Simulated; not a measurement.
# AlN (F-43m): V_Al, q = −1, part 2 of 2

Aim: the structure, spin and electronic states of V_Al in AlN (F-43m) with charge −1. The model is a cell of 54 host atoms with 1 Al taken out.

Plane-wave PAW DFT, r2SCAN; relaxation and single points of a defect supercell at fixed charge in a uniform background.

So far: Set-up; Relaxing the atoms, r2SCAN.

## 3. Single point

Level of this step: plane-wave PAW DFT, r2SCAN; single point of a charged defect supercell on the structure relaxed with r2SCAN; PAW set soft_1.

The relaxed structure is kept and the sampling changed to a 2×2×2 shifted mesh. This run also reports how far each state near the gap is spread, and the spin density at the nuclei.

The sampling is now a 2×2×2 shifted mesh.

File qm1_M2.point/input.yaml:

```yaml
crystal:
  checkpoint: "../qm1_M2.relax.run"
  host: checkpoint
total_charge: -1
basis:
  ecutwfc: 500
  xc_grid: 2
hamiltonian:
  xc: r2scan
  pseudopotentials: { kind: paw, paw: { folder: soft_1 } }
kpoints:
  mp_grid: { grid: [2, 2, 2], shift: [0.5, 0.5, 0.5] }
magnetization:
  spin_polarized: true
  initial_magnetization: 2
  spin_locking: { lock_magnetization: hard }
scf:
  occupations: { method: fermi_dirac, width: 0.01 }
  max_iter: 80
output:
  forces: true
  eigenvalues: true
  charged_corrections:
    epsilon: 4.64
    static_epsilon: 8.51
    defect_position: [0.333333, 0.666667, 0.666667]
  eigenstates: { localisation: true }
  populations: true
  efg: {}
  band_densities: [{ bands: [v1, v1] }, { bands: [c1, c1] }]
  write_density: true
  write_potential: true
  volumetric_format: npy
checkpoint:
  read: "../qm1_M2.relax.run"
  write: "../qm1_M2.point.run"
  compress: false
  write_wavefunctions: false
  write_every: 100000
```

On the command line:

```bash
$ dft run input.yaml --threads 8 --pin off --max-ram 15073MiB --backend cpu --events-out ev --progress --plain --runs-dir out
```

Numbers of over 12 decimals in the logs are rounded to 6 here.

The log of the run:

```text
[...]
crystal.checkpoint: the structure is that of <dir>, a `relax` run, at its step 9: its result, under r2scan at a charge of -1 e; 53 atoms read, 0 with a starting moment; crystal.structure_sha256 for this input is
[...]
Crystal: 53 atoms, lattice volume = 588.824 Å³
Basis set: ecut = 500 eV, 15065 PW (Γ), exchange–correlation on 144×144×144 points (8 copies of the dense FFT grid, shifted against one another)
Bands: 161, of which v1, the nominal top of the filled ones, is band 107 counted from 1 (106 counted from 0)
Symmetry: 1 space group operations
[...]
k-points: 4 of 8 (time reversal used)
[...]
Stability of the state it starts from, as read at its close in the collinear treatment: not read, because the mixer in use, unlike msr1, does not test its closes by its own steps (another_mixer); its run was given moments
Starting moments: Σ|m| = 2 μB on 53 of 53 sites; this step starts from the density that it was given
[...]
SCF iter  14: F=-24510.264599 eV  HF=-24510.264599 eV  |F-HF|=4.64e-9  |Δ(HF+E_count)|=   4.61e-8  Δρ=1.49e-6 (↑1.11e-6 ↓1.49e-6)  dr2=2.88e-8  dr2_τ=3.62e-10  dr2_m=1.83e-9  M=2.000 μB ∫|m|=2.289 μB  ethr=4.67e-11  ⟨swp⟩=21.6  Hψ=11021  notcnv=0
SCF 1 converged in 14 iterations: F = -24510.264599 eV  dr2 = 2.88e-8
[...]
this state was not tested for a lower state beside it, because the mixer in use, unlike msr1, does not test its closes by its own steps (another_mixer; see scf.mixing.algorithm and scf.lower_state_search)
SCF converged after 14 iterations
Magnetization: 2.0000 μB (108.0000 up, 106.0000 down)
Absolute magnetization: 2.2926 μB (∫|ρ↑−ρ↓|, with the PAW one-centre terms)
[...]
Per-site moments (μB) at R_I (Å): [(-1.5688566746188898e-6, 0.790154), (-0.000563917, 0.792334), (7.471202105348284e-6, 0.790884), [... 50 left out ...]
Free energy (F): -24510.264599 eV
[...]
Internal energy: -24510.264599 eV  (E = F + TS)
E sigma→0 (E₀):  -24510.264599 eV
Entropy (-TS):   -0.000000 eV (-0.000 meV/atom)
Fermi energy:    7.371364 (↑ 8.418755, ↓ 7.371364) eV
[...]
--- Forces (eV/Å), atoms counted from 1 ---
  atom   1  Al     0.09115789     0.00874793     0.01247928
  atom   2  N     -0.08508284    -0.05343068    -0.05012142
  [... 15 atoms left out ...]
  atom  18  N     -0.04302164     0.05931566     0.06283876
  [... 4 atoms left out ...]
  atom  23  Al     0.33450899    -0.54812222     0.33361064
  [... 1 atom left out ...]
  atom  25  Al    -0.26719680    -0.06513188     0.01364811
  [... 4 atoms left out ...]
  atom  30  N      0.05962029    -0.04294208     0.05499564
  atom  31  Al     0.33049110     0.33235909    -0.55253594
  [... 2 atoms left out ...]
  atom  34  N      0.05670247     0.05823188    -0.04761306
  atom  35  N     -0.09391812    -0.09382085    -0.09257555
  [... 10 atoms left out ...]
  atom  46  Al     0.01157858    -0.06464317    -0.25573477
  [... 3 atoms left out ...]
  atom  50  Al     0.00505058    -0.25894416    -0.05703140
  [... 1 atom left out ...]
  atom  52  Al    -0.54588852     0.33482742     0.33367403
  [... 1 atom left out ...]
  max |Σ_I F_I| component: 8.89e-3 eV/Å
--- PAW observables at the nuclei: V_zz in 10²¹ V/m², potentials from the cell's mean, atoms counted from 1 ---
  [... 34 lines on atoms farther from the defect left out ...]
  atom  18  N  V_zz =    +5.076501   η = 0.0061   by run symmetry: allowed
            electrostatic potential = -515.650741 V   contact ρ = 1413.032241 e/Å³   contact ρ_s (e/Å³): all electrons +0.546144, valence +1.103410
  [... 8 lines on atoms farther from the defect left out ...]
  atom  23  Al V_zz =    -2.435324   η = 0.1151   by run symmetry: allowed
[...]
atom  25  Al V_zz =    -1.220330   η = 0.4598   by run symmetry: allowed
[...]
atom  30  N  V_zz =    +5.042943   η = 0.0059   by run symmetry: allowed
[...]
atom  31  Al V_zz =    -2.426759   η = 0.1296   by run symmetry: allowed
[...]
atom  34  N  V_zz =    +4.867376   η = 0.0060   by run symmetry: allowed
[...]
atom  35  N  V_zz =    +1.102610   η = 0.0040   by run symmetry: allowed
[...]
atom  46  Al V_zz =    -1.229919   η = 0.4504   by run symmetry: allowed
[...]
atom  50  Al V_zz =    -1.263730   η = 0.4354   by run symmetry: allowed
[...]
atom  52  Al V_zz =    -2.434341   η = 0.1142   by run symmetry: allowed
[...]
--- Charged-cell corrections in eV (Makov–Payne, q = -1.000 e, ε = 4.640 of the electrons, 8.510 with the ions) ---
[...]
E_corr1          = +0.534706  (monopole, q²α_M/2εL)
  F Makov-Payne    = n/a  (the rows are of the electrons' constant alone; dft place-levels tells what screens the charge)
[...]
--- Band table (eV; the first three rows and the last of 8) ---
[...]
[... further k-points left out ...]
--- Löwdin populations: 53 sites ---
  site symbol       q [e]    m [muB]
     0     Al      1.9160     0.0002
     1      N      6.0358    -0.0007
  [... 15 atoms left out ...]
    17      N      5.8755     0.5586
  [... 4 atoms left out ...]
    22     Al      1.9135    -0.0096
  [... 1 atom left out ...]
    24     Al      1.9119    -0.0183
  [... 4 atoms left out ...]
    29      N      5.8765     0.5560
    30     Al      1.9134    -0.0096
  [... 2 atoms left out ...]
    33      N      5.8822     0.5432
    34      N      6.0159     0.2363
  [... 10 atoms left out ...]
    45     Al      1.9119    -0.0182
  [... 3 atoms left out ...]
    49     Al      1.9122    -0.0180
  [... 1 atom left out ...]
    51     Al      1.9135    -0.0096
  [... 1 atom left out ...]
  spilling = 0.008167 (of n_electrons = 214.000000)
--- Band densities, each state counted as filled ---
  window                                       electrons  max residual (eV)  cut levels
  bands: [v1, v1]                    1.000000 + 1.000000             2.2e-4           0
  bands: [c1, c1]                    1.000000 + 1.000000             1.6e-4           0
```

Run time: 77 s. Hardware: 8 threads of AMD EPYC 7R43, shared host; peak memory 4.6 GiB.

The column dr2 measures how far the density is from self-consistency, as an energy; F and HF (Harris–Foulkes) agree once it is small.

Under r2SCAN at a 2×2×2 shifted mesh the largest force component on this structure is 0.55 eV/Å, so it isn't at rest in these settings.

From eigenstates.tsv, first k-point; energies on the run's zero. The participation number counts the atoms that a state is spread over, of 53; bands count from 0.

| spin | band | energy (eV) | occupation | participation | largest share on | share |
| --- | --- | --- | --- | --- | --- | --- |
| down | 100 | 5.621 | 1.00 | 26.9 | N35 | 0.09 |
| down | 101 | 5.676 | 1.00 | 15.8 | N20 | 0.11 |
| down | 102 | 5.754 | 1.00 | 30.0 | N35 | 0.07 |
| down | 103 | 5.755 | 1.00 | 30.2 | N35 | 0.07 |
| down | 104 | 5.971 | 1.00 | 7.3 | N35 | 0.24 |
| down | 105 | 7.225 | 1.00 | 4.1 | N35 | 0.46 |
| down | 106 | 7.849 | 0.00 | 3.7 | N34 | 0.48 |
| down | 107 | 7.858 | 0.00 | 3.6 | N18 | 0.40 |
| down | 108 | 10.865 | 0.00 | 47.9 | N10 | 0.04 |
| down | 109 | 11.022 | 0.00 | 46.2 | Al7 | 0.03 |
| down | 110 | 11.073 | 0.00 | 47.2 | Al9 | 0.03 |
| up | 102 | 5.537 | 1.00 | 26.1 | N35 | 0.08 |
| up | 103 | 5.686 | 1.00 | 27.3 | N37 | 0.07 |
| up | 104 | 5.687 | 1.00 | 27.3 | N37 | 0.07 |
| up | 105 | 6.239 | 1.00 | 5.3 | N18 | 0.31 |
| up | 106 | 6.259 | 1.00 | 5.3 | N34 | 0.38 |
| up | 107 | 6.388 | 1.00 | 2.8 | N35 | 0.58 |
| up | 108 | 10.838 | 0.00 | 48.8 | N10 | 0.03 |
| up | 109 | 10.986 | 0.00 | 46.6 | Al3 | 0.03 |
| up | 110 | 11.066 | 0.00 | 47.2 | Al9 | 0.03 |
| up | 111 | 11.066 | 0.00 | 47.1 | Al9 | 0.03 |
| up | 112 | 11.778 | 0.00 | 43.2 | Al11 | 0.03 |

Under r2SCAN at the first k-point of a 2×2×2 shifted mesh, the highest filled state is spin down, spread over 4 of 53 atoms, and the lowest empty one, 0.62 eV above it, is spin down, spread over 4 of 53 atoms.

Valence electrons by atom (Löwdin), nearest atoms first, with the excess over far atoms of the same element, which can also hold differences between inequivalent host sites (the log counts sites from 0):

| atom | distance from the centre (Å) | electrons | excess |
| --- | --- | --- | --- |
| N35 | 2.11 | 6.016 | -0.018 |
| N30 | 2.18 | 5.877 | -0.158 |
| N34 | 2.18 | 5.882 | -0.152 |
| N18 | 2.19 | 5.875 | -0.159 |
| Al52 | 3.09 | 1.913 | 0.000 |
| Al31 | 3.09 | 1.913 | 0.000 |
| Al23 | 3.10 | 1.913 | 0.000 |
| Al46 | 3.13 | 1.912 | -0.002 |

The largest moments in the atoms' spheres: N18 0.38, N30 0.38, N34 0.37, N35 0.16, N49 0.05, N20 0.05 μB.

Contact couplings A = (2/3) μ0 ge μB gN μN ρs / (2S h), for each element's most abundant magnetic isotope:

| atom | isotope | distance from the centre (Å) | contact spin density (e/Å³) | A (MHz) |
| --- | --- | --- | --- | --- |
| N18 | 14N | 2.19 | 0.546 | 13.1 |
| N30 | 14N | 2.18 | 0.543 | 13.0 |
| N34 | 14N | 2.18 | 0.531 | 12.7 |
| Al13 | 27Al | 3.14 | -0.139 | -12.0 |
| Al25 | 27Al | 3.14 | -0.139 | -12.0 |
| Al5 | 27Al | 3.14 | -0.139 | -12.0 |
| Al46 | 27Al | 3.13 | -0.138 | -11.9 |
| Al21 | 27Al | 3.14 | -0.136 | -11.8 |
| Al50 | 27Al | 3.13 | -0.136 | -11.7 |
| Al17 | 27Al | 3.16 | -0.134 | -11.5 |

Spin density in the ac plane at fractional y = 0.667, through the centre, with atoms of Al within 0.45 Å of it.

Ten even steps from '_' (-0.67 × 1e-2 e/Å³) to '@' (8.93 × 1e-2 e/Å³), each cell a mean:
```
____________________________________________________
____________________________________________________
______..__________________________________________..
____::::..______......____..______________________..
____++##==..______::----..__________..____..______..
____==@@##--..____..--++--__________....__....______
____..++++--..______..::--..__________..____....____
______..::::..________......________________________
________....________________________________________
____________________________________________________
________________....::....__________________________
________________..--++++--..________________________
________________..--**@@##::..______________________
__________________..::++**::________________________
____________________________________________________
____________________________________________________
________________________......______________________
____________________________________________________
____________________..______________....____________
____________________......__________......__________
______________________....__________....____________
____________________....__________________....______
____________________......________________......____
____________________________________________..______
```
Columns run along a (9.4 Å), rows up along c (9.4 Å). Atoms in or near the plane, at fractional coordinates: Al at (0.00, 0.00), Al at (0.00, 0.33), Al at (0.00, 0.67), Al at (0.34, 0.99), Al at (0.33, 0.33), Al at (0.66, 0.00), Al at (0.67, 0.33), Al at (0.66, 0.67).

Electrostatic potential energy in the ac plane at fractional y = 0.667, through the centre, with atoms of Al within 0.45 Å of it. With pseudopotentials it is smooth inside the atoms' cores, unlike the true potential.

Ten even steps from '0' (-8 eV) to '9' (14 eV), each cell a mean:
```
86047740694057622781267513
01036763021057762010267751
43357887532367776432467776
76678888876667777765677777
75478999997446655663156656
35578999999755300144135200
21578999999986215404655115
93268999999998418950576229
95047899999998622760367504
11047899999998862000367741
42357788999998876533567776
76567777899998777765677777
65236655678777655663156545
25314510146556400144135200
21556403412556304403555115
93167604981377516970476219
85047730693167631781267513
01036763010057763010257751
42357777532467777533467776
76567777765577777765677777
65236655674147655673256545
25314520145215400144135200
31456502312556304304665115
93167613981377407960576318
```
Columns run along a (9.4 Å; values clipped at the 3rd and 97th percentile), rows up along c (9.4 Å). Atoms in or near the plane, at fractional coordinates: Al at (0.00, 0.00), Al at (0.00, 0.33), Al at (0.00, 0.67), Al at (0.34, 0.99), Al at (0.33, 0.33), Al at (0.66, 0.00), Al at (0.67, 0.33), Al at (0.66, 0.67).

Valence density in the ac plane at fractional y = 0.667, through the centre, with atoms of Al within 0.45 Å of it. It is the smooth field of the valence electrons, not physical close to the nuclei.

Values in e/Å³, 13 rows by 16 columns, each cell a mean:
```
0.1 0.1 0.1 0.1 0.1 0.1 0.1 0.2 0.1 0.1 0.1 0.1 0.2 0.1 0.1 0.1
0.5 0.4 0.1 0.0 0.1 0.2 0.5 0.4 0.2 0.1 0.2 0.5 0.4 0.2 0.1 0.2
0.6 0.9 0.4 0.1 0.0 0.1 0.5 0.9 0.5 0.2 0.2 0.6 1.1 0.6 0.2 0.2
0.2 0.5 0.3 0.1 0.0 0.0 0.1 0.4 0.5 0.2 0.1 0.3 0.7 0.7 0.4 0.1
0.1 0.1 0.1 0.1 0.0 0.0 0.0 0.1 0.1 0.1 0.1 0.1 0.2 0.2 0.2 0.1
0.3 0.3 0.1 0.1 0.0 0.0 0.1 0.0 0.0 0.1 0.2 0.3 0.3 0.1 0.1 0.1
0.5 0.9 0.6 0.2 0.1 0.2 0.3 0.3 0.2 0.1 0.2 0.6 0.9 0.4 0.1 0.2
0.3 0.8 1.0 0.5 0.1 0.2 0.5 0.9 0.6 0.2 0.1 0.5 1.0 0.8 0.3 0.1
0.1 0.2 0.4 0.3 0.1 0.1 0.2 0.4 0.4 0.3 0.1 0.1 0.3 0.4 0.3 0.1
0.2 0.2 0.1 0.1 0.1 0.2 0.2 0.2 0.1 0.1 0.2 0.2 0.2 0.1 0.1 0.1
0.4 0.7 0.4 0.1 0.1 0.3 0.7 0.5 0.2 0.1 0.2 0.6 0.7 0.3 0.1 0.2
0.4 1.0 1.0 0.4 0.1 0.3 0.8 1.1 0.6 0.2 0.2 0.6 1.1 0.8 0.3 0.1
0.1 0.4 0.5 0.4 0.1 0.1 0.3 0.5 0.5 0.2 0.1 0.2 0.5 0.5 0.3 0.1
```
Columns run along a (9.4 Å), rows up along c (9.4 Å). Atoms in or near the plane, at fractional coordinates: Al at (0.00, 0.00), Al at (0.00, 0.33), Al at (0.00, 0.67), Al at (0.34, 0.99), Al at (0.33, 0.33), Al at (0.66, 0.00), Al at (0.67, 0.33), Al at (0.66, 0.67).

From the caveats of place-levels on the r2SCAN run of this state at a 2×2×2 shifted mesh, each cut to its opening words:

- charge −1 (2 μB): its alignment with the host at atomic sites is doubtful: the mean over the far sites moves by +0.1623 eV from their farther parts to their nearer, more than [...]
- charge −1 (2 μB): the host's ions (past the first shell or, of a walk that freed a part, those that it held) aren't shown at rest: they stand up to 0.055 Å off their sites, 0.29 [...]
- charge −1 (2 μB): flagged: stability check not made

## 4. Results

```
charge                                                                 : −1
total moment                                                           : 2.00 μB, locked in the input
energy gained in the first finished relaxation of this state as set up : 2.59 eV, from the randomly displaced start
largest displacement from the ideal sites                              : 0.26 Å
atoms nearest to the centre                                            : N 2.11, N 2.18, N 2.18, N 2.19, Al 3.09, Al 3.09, Al 3.10, Al 3.13, Al 3.13, Al 3.14, Al 3.14, Al 3.14, Al 3.14 Å
correction by place-levels, image charge and alignment (r2SCAN)        : 0.62 eV
highest filled state at the first k-point                              : spin down, spread over 4 of 53 atoms
lowest empty state at the first k-point                                : 0.62 eV above it, spin down, spread over 4 of 53 atoms
largest moment in an atom's sphere                                     : 0.38 μB on N18; 2 others come within a tenth of that
```

In words: At charge −1 the cell relaxes by 2.59 eV from its start (a figure that depends in part on that start) in its first finished relaxation; after the last one (r2SCAN) atoms stand up to 0.26 Å from the ideal sites; at the first k-point the highest filled state is spread over 4 of 53 atoms and the lowest empty one lies 0.62 eV above it. place-levels (r2SCAN) holds charge −1 at 2 μB (lowest) and 0 μB (0.59 eV over the lowest), and puts (0/−1) at 1.69 eV and (−1/−2) at 2.38 eV above the valence top, with a gap of 3.88 eV. The energy fell by 2.593 eV from the randomly displaced start; against the sites as typed, N18 ends farthest off, by 0.26 Å, once the mean shift is taken out. Against a neutral run at the same places, place-levels reads the difference in charge as narrow (1.28 Å where it is widest against the cell, wide from 1.33 Å); the carrier so read can be that of either run. Limits: r2SCAN makes the gap too small and tends to spread out bound carriers; force components of up to 0.55 eV/Å remain in a run at the final settings.

[Logs are printed without paths, hosts, clocks, repeated set-up lines and the standing remarks that a program may print on its own settings, such as how far it seeks lower states.]

[Hosts, paths, dates, database ids (printed as entryN), source tags and the programs' standing remarks are cut or masked in the printed files.]

[A defect's name tells the site on which it was built; relaxed atoms can leave that site.]

[For some hosts the program warned that the k-mesh of the response run may be too coarse for force constants and the static dielectric constant; such warnings are not shown here.]
